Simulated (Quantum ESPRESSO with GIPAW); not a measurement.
# 27Al shielding of LiAlH4 under strain

GIPAW runs (PBEsol, plane-wave PAW from pslibrary 1.0.0 recipes, cutoffs 55 and 330 Ry, one 5×5×6 mesh for all shielding runs; Quantum ESPRESSO with GIPAW, a patched development version; no spin-orbit coupling, no macroscopic shape term) on LiAlH4, space group C2/c before straining. The cell below is strained equally along all axes, and the atoms are relaxed in pw.x at each strain, zero included.

```
Al Li H
1.0
     3.20027   -5.21327    0.00000
     3.20027    5.21327    0.00000
    -3.14198    0.00000    3.24745
Al Li H
2 2 8
Direct
  0.12527 0.87473 0.75000
  0.87473 0.12527 0.25000
  0.62760 0.37240 0.75000
  0.37240 0.62760 0.25000
  0.29545 0.21109 0.82292
  0.70455 0.78891 0.17708
  0.21109 0.29545 0.32292
  0.78891 0.70455 0.67708
  0.96505 0.38238 0.67907
  0.03495 0.61762 0.32093
  0.38238 0.96505 0.17907
  0.61762 0.03495 0.82093
```

The cell is a computed entry of the Materials Project; it need not be the form that is stable at ambient conditions.

The bonds are those of Al (atom 1; AlH4). One row is withheld.

| strain (%) | mean bond (Å) | σ_iso Al (ppm) | σ_iso Li (ppm) | σ_iso H(1) (ppm) | σ_iso H(2) (ppm) | span Al (ppm) |
| --- | --- | --- | --- | --- | --- | --- |
| -2 | 1.6525 | 500.15 | 87.360 | 21.520 | 21.628 | 23.5 |
| -1.5 | 1.6540 | 498.28 | 87.386 | 21.569 | 21.674 | 23.9 |
| -1 | 1.6553 | 496.44 | 87.414 | 21.617 | 21.720 | 24.4 |
| 0 | 1.6580 | 492.86 | 87.474 | 21.713 | 21.811 | 25.5 |
| +0.5 | 1.6590 | ? | ? | ? | ? | ? |
| +1 | 1.6602 | 489.39 | 87.543 | 21.810 | 21.902 | 26.3 |
| +2 | 1.6624 | 486.09 | 87.617 | 21.905 | 21.991 | 27.3 |

**Task.** Fit σ_iso of Al against strain, judge whether a straight line is enough, and predict the withheld row at +0.5 %.

1. With n = 6: Σx = -1.500, Σy = 2963.21, Σx² = 12.2500, Σxy = -782.590.

2. Slope b = (nΣxy − ΣxΣy)/(nΣx² − (Σx)²) = -3.52 ppm per %, intercept a = (Σy − bΣx)/n = 492.99 ppm.

3. Residuals (run less line), in the order of the table: +0.12, +0.01, -0.07, -0.13, -0.08, +0.14 ppm. They bend in one sense; the largest is 1.0 % of the range of σ, so a line serves for most purposes and a parabola takes up the rest: σ = 492.85 − 3.517 x + 0.066 x², with residuals of 0.01 ppm or less.

4. At +0.5 % (inside the fitted range) the line gives 491.23 ppm and the parabola 491.11 ppm.

5. The run gives:

```
strain (%)  mean bond (Å)  σ_iso Al (ppm)  σ_iso Li (ppm)  σ_iso H(1) (ppm)  σ_iso H(2) (ppm)  span Al (ppm)
      +0.5         1.6590          491.10          87.508            21.762            21.858           25.9
```

Prediction less run: the line misses by +0.13 ppm, the parabola by +0.01 ppm. By the parabola, a strain of +1 % changes σ of Al by -3.45 ppm and one of −1 % by +3.58 ppm; the mean slope is -3.52 ppm per %, or 14 ppm for 0.01 Å of mean bond length. The shift moves the opposite way, scaled by the slope of a reference line. Over the table σ of Li goes from 87.36 to 87.62 ppm. Over the table σ of H(1) goes from 21.52 to 21.90 ppm. Over the table σ of H(2) goes from 21.63 to 21.99 ppm. Zero strain is the database's lattice with relaxed atoms, not this functional's rest cell, and neither cutoff nor mesh was tested for the slopes. The omitted shape term, common to all sites, changes with strain too. This build of gipaw.x prints that it is not audited and that its numbers are no references by themselves. The relaxations ran on cheaper settings and stop at small residual forces, which adds noise that small residuals can't be told from. 27Al is quadrupolar, so a real line also moves with the field gradient, which is not computed here.

Measured cost of this study's runs, whether or not they are used above (PBEsol, LiAlH4, 12 atoms, k-mesh 5×5×6, cutoff 55 Ry), all on 4 MPI ranks of Arm Neoverse V1, shared host:

| program | run | runs | wall time |
| --- | --- | --- | --- |
| Quantum ESPRESSO's pw.x | SCF | 7 | 30 to 36 s each |
| Quantum ESPRESSO's gipaw.x | NMR shieldings | 7 | 7.1 to 8.4 min each |

Each time is that of one step. Some steps read the files of earlier runs, which need not all be listed here.

[Banner, clock, file and message-heading lines were taken out of the pw.x and gipaw.x logs.]

[Logs are printed without paths, hosts, clocks, repeated set-up lines and the standing remarks that a program may print on its own settings, such as how far it seeks lower states.]

[Hosts, paths, dates, database ids (printed as entryN), source tags and the programs' standing remarks are cut or masked in the printed files.]

[This study's Quantum ESPRESSO runs used a patched development version (8.0dev).]
